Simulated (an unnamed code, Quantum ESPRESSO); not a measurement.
## Li2O (Fm-3m): a worked LO-TO splitting

Aim: work out the LO frequency and the static dielectric constant of Li2O (Fm-3m) from one linear-response run, then check them.

Method: DFT LDA, scalar-relativistic, plane waves, PseudoDojo norm-conserving pseudopotentials, in Quantum ESPRESSO 8.0 development, patched.

### 1. Set-up

Symmetry: Fm-3m, No. 225, cubic system. The conventional cell has a = 4.491 Å, b = 4.491 Å, c = 4.491 Å, α = 90.00°, β = 90.00°, γ = 90.00°. Nearest to Li lie 4 O at 1.94 Å. O has 8 Li at 1.94 Å nearest. Farther neighbours and most contacts between anions are not listed.

As a file:

```cif
data_structure
_symmetry_space_group_name_H-M 'P 1'
_symmetry_Int_Tables_number 1
_cell_length_a 3.1757
_cell_length_b 3.1757
_cell_length_c 3.1757
_cell_angle_alpha 60.000
_cell_angle_beta 60.000
_cell_angle_gamma 60.000
_cell_volume 22.65
loop_
_atom_site_label
_atom_site_type_symbol
_atom_site_fract_x
_atom_site_fract_y
_atom_site_fract_z
_atom_site_occupancy
Li1 Li 0.75000 0.75000 0.75000 1
Li2 Li 0.25000 0.25000 0.25000 1
O3 O 0.00000 0.00000 0.00000 1
```

This is the cell after its relaxation at this level of theory, not the database cell from which that began.

### 2. What the response run gave

A linear-response run on the relaxed cell, with the response to an electric field; only its zone-centre results are used. Cutoff 84 Ry, k mesh 8×8×8.

The log of the run:

```text
[banners, grids, parts of the stress and lines that vanish by symmetry left out]
Program PHONON v.8.0dev
     Dynamical matrices for q-points given in input
     (   1q-points):
[...]
Exchange-correlation= PW
                           (   1   4   0   0   0   0   0)
[...]
kinetic-energy cut-off    =      84.0000  Ry
     charge density cut-off    =     336.0000  Ry
     convergence threshold     =      1.0E-18
[...]
Exchange-correlation= PW
                           (   1   4   0   0   0   0   0)
[...]
q = (   0.0000000   0.0000000   0.0000000 )
     49 Sym.Ops. (with q -> -q+G )
     G cutoff =  306.5151  (  16049 G-vectors)     FFT grid: ( 36, 36, 36)
     number of k points=    29
[...]
Mode symmetry, O_h (m-3m)  point group:
[...]
Dielectric constant
[...]
End of electric fields calculation
          Dielectric constant in cartesian axis
          (       2.897892794       0.000000000      -0.000000000 )
          (       0.000000000       2.897892794       0.000000000 )
          (      -0.000000000       0.000000000       2.897892794 )
          Effective charges (d Force / dE) in cartesian axis without acoustic sum rule applied (asr)
           atom    1  Li    Mean Z*:        0.88895
      Ex  (        0.88895        0.00000       -0.00000 )
      Ey  (        0.00000        0.88895        0.00000 )
      Ez  (       -0.00000        0.00000        0.88895 )
           atom    2  Li    Mean Z*:        0.88895
      Ex  (        0.88895        0.00000        0.00000 )
      Ey  (        0.00000        0.88895        0.00000 )
      Ez  (        0.00000        0.00000        0.88895 )
           atom    3  O     Mean Z*:       -1.77800
      Ex  (       -1.77800        0.00000        0.00000 )
      Ey  (        0.00000       -1.77800       -0.00000 )
      Ez  (        0.00000       -0.00000       -1.77800 )
          Effective charges Sum: Mean:       -0.00011
[...]
Effective charges (d Force / dE) in cartesian axis with asr applied:
           atom    1  Li    Mean Z*:        0.88898
[...]
atom    2  Li    Mean Z*:        0.88898
[...]
atom    3  O     Mean Z*:       -1.77797
[...]
Dielectric constant from finite-differences
          (       2.897848020       0.000000000       0.000000000 )
          (       0.000000000       2.897848020      -0.000000000 )
          (       0.000000000      -0.000000000       2.897848020 )
[...]
(       0.000000000       0.000000000      -0.000000000 )
          (       0.000000000       0.000000000       0.000000000 )
[...]
(       0.000000000       0.000000000       0.000000000 )
          (      -0.000000000      -0.000000000       0.000000000 )
          (       0.000000000      -0.000000000      -0.000000000 )
          (      -0.000000000      -0.000000000      -0.000000000 )
          (      -0.000000000      -0.000000000      -0.000000000 )
[...]
Representation #   1 modes #   1   2   3
[...]
End of self-consistent calculation
     Convergence has been achieved
     Representation #   2 modes #   4   5   6
[...]
End of self-consistent calculation
     Convergence has been achieved
     Representation #   3 modes #   7   8   9
[...]
End of self-consistent calculation
     Convergence has been achieved
[...]
Dielectric constant in cartesian axis
          (       2.897892794       0.000000000      -0.000000000 )
          (       0.000000000       2.897892794       0.000000000 )
          (      -0.000000000       0.000000000       2.897892794 )
          Effective charges (d Force / dE) in cartesian axis without acoustic sum rule applied (asr)
           atom    1  Li    Mean Z*:        0.88895
      Ex  (        0.88895        0.00000       -0.00000 )
      Ey  (        0.00000        0.88895        0.00000 )
      Ez  (       -0.00000        0.00000        0.88895 )
           atom    2  Li    Mean Z*:        0.88895
      Ex  (        0.88895        0.00000        0.00000 )
      Ey  (        0.00000        0.88895        0.00000 )
      Ez  (        0.00000        0.00000        0.88895 )
           atom    3  O     Mean Z*:       -1.77800
      Ex  (       -1.77800        0.00000        0.00000 )
      Ey  (        0.00000       -1.77800       -0.00000 )
      Ez  (        0.00000       -0.00000       -1.77800 )
          Effective charges Sum: Mean:       -0.00011
[...]
Effective charges (d Force / dE) in cartesian axis with asr applied:
           atom    1  Li    Mean Z*:        0.88898
[...]
atom    2  Li    Mean Z*:        0.88898
[...]
atom    3  O     Mean Z*:       -1.77797
[...]
q = (    0.000000000   0.000000000   0.000000000 )
[...]
freq (    1) =       0.053056 [THz] =       1.769742 [cm-1]
     freq (    2) =       0.053056 [THz] =       1.769742 [cm-1]
     freq (    3) =       0.053056 [THz] =       1.769742 [cm-1]
     freq (    4) =      14.421078 [THz] =     481.035370 [cm-1]
     freq (    5) =      14.421078 [THz] =     481.035370 [cm-1]
     freq (    6) =      14.421078 [THz] =     481.035370 [cm-1]
     freq (    7) =      16.872591 [THz] =     562.809059 [cm-1]
     freq (    8) =      16.872591 [THz] =     562.809059 [cm-1]
     freq (    9) =      16.872591 [THz] =     562.809059 [cm-1]
[...]
Mode symmetry, O_h (m-3m)  point group:
     freq (   1-   3) =          1.8  [cm-1]   --> T_1u G_15  G_4- I
     freq (   4-   6) =        481.0  [cm-1]   --> T_1u G_15  G_4- I
     freq (   7-   9) =        562.8  [cm-1]   --> T_2g G_25' G_5+ R

   JOB DONE.
```

```csv
quantity,value
cell volume Ω (Å³),22.646
mass of Li (u),6.940
mass of O (u),15.999
"Born charge of Li, raw (e)",0.889
"Born charge of O, raw (e)",-1.778
ε∞,2.898
ω(TO) after the sum rule (cm⁻¹),481.0
```

### 3. The calculation

The charges must sum to zero over the cell; taking off their mean, 0.000 e, leaves Z* = -1.778 e on O. In the polar mode O moves against the two Li, so the reduced mass is μ = 16.00 × 13.88 / 29.88 = 7.432 u.

A longitudinal wave builds up a field that adds to the restoring force: ω(LO)² = ω(TO)² + 4π Z*² / (μ Ω ε∞), in Hartree atomic units. With μ = 13548 electron masses and Ω = 152.82 bohr³ the second term is 6.6209e-06 Ha², or 318925 cm⁻² (1 Ha = 219474.6 cm⁻¹).

So ω(LO) = √(231390 + 318925) = 741.8 cm⁻¹, and by the Lyddane-Sachs-Teller relation ε₀ = ε∞ (ω(LO)/ω(TO))² = 6.89.

### 4. Check against the program

The analysis program adds the same non-analytic term to the full matrix, here for q along (1 0 0).

The log of the run:

```text
[banners, grids, parts of the stress and lines that vanish by symmetry left out]
[banner, memory and clock lines left out]
Program DYNMAT v.8.0dev

     Reading Dynamical Matrix from file g.dyn
     ...Force constants read
     ...epsilon and Z* read
     ...Raman cross sections read

     Polarizability (A^3 units)
     multiply by 0.612508 for Clausius-Mossotti correction (not under assume_isolated = 'mt')
         3.420257    0.000000   -0.000000
         0.000000    3.420257    0.000000
        -0.000000    0.000000    3.420257

     IR activities are in (D/A)^2/amu units
     Raman activities are in A^4/amu units
     multiply Raman by 0.140750 for Clausius-Mossotti correction (not under assume_isolated = 'mt')

# mode   [cm-1]    [THz]      IR          Raman   depol.fact
    1     -0.00   -0.0000    0.0000         0.0000    0.7382
    2      0.00    0.0000    0.0000         0.0000    0.6346
[...]
8    562.81   16.8726    0.0000         1.4923    0.7500
    9    741.83   22.2394    9.8130         0.0000    0.7200

[end of the log left out, with the tail of the file of modes that dynmat.x writes under the same name]
```

ε₀ comes from the program's run without a direction of q.

```csv
quantity,by hand,program
ω(LO) (cm⁻¹),741.8,741.8
ε₀,6.89,6.89
```

### 5. Summary of results

```yaml
to_mode: 481.0 cm⁻¹
lo_mode: 741.8 cm⁻¹
static_dielectric_constant: 6.892
```

In words: The LO mode of Li2O (Fm-3m) lies at 742 cm⁻¹, 261 cm⁻¹ above the TO mode; the formula meets the program within 0.1 cm⁻¹, as it must for a cubic crystal with one polar mode. ω(LO)² − ω(TO)² goes with Z*²/ε∞: an error of 5 % in ε∞ would move the LO mode by 10.3 cm⁻¹, and semilocal functionals tend to overestimate ε∞. These are harmonic values at zero temperature, at the volume of this functional, for the structure held cubic; stability elsewhere in the zone is no part of this calculation.

Wall times in the study that this comes from, which may hold more runs than are used here (LDA, Li2O, 3 atoms, k-mesh 8×8×8, cutoff 84 Ry), on shared hosts:

| program | run | hardware | runs | wall time |
| --- | --- | --- | --- | --- |
| Quantum ESPRESSO's pw.x | SCF | 2 MPI ranks of AMD EPYC 9R14 (Zen 4) | 1 | 4 s |
| Quantum ESPRESSO's ph.x | phonons by linear response | 2 MPI ranks of AMD EPYC 9R14 (Zen 4) | 1 | 2 min |
| Quantum ESPRESSO's dynmat.x | zone-centre modes, IR and Raman | 1 thread of AMD EPYC 9R14 (Zen 4) | 2 | 0.69 to 0.7 s each |

Each time is that of one step. Some steps read the files of earlier runs, which need not all be listed here.

[Host names and launcher messages were left out of these logs when they were recorded.]

[Logs are printed without paths, hosts, clocks, repeated set-up lines and the standing remarks that a program may print on its own settings, such as how far it seeks lower states.]

[Hosts, paths, dates, database ids (printed as entryN), source tags and the programs' standing remarks are cut or masked in the printed files.]
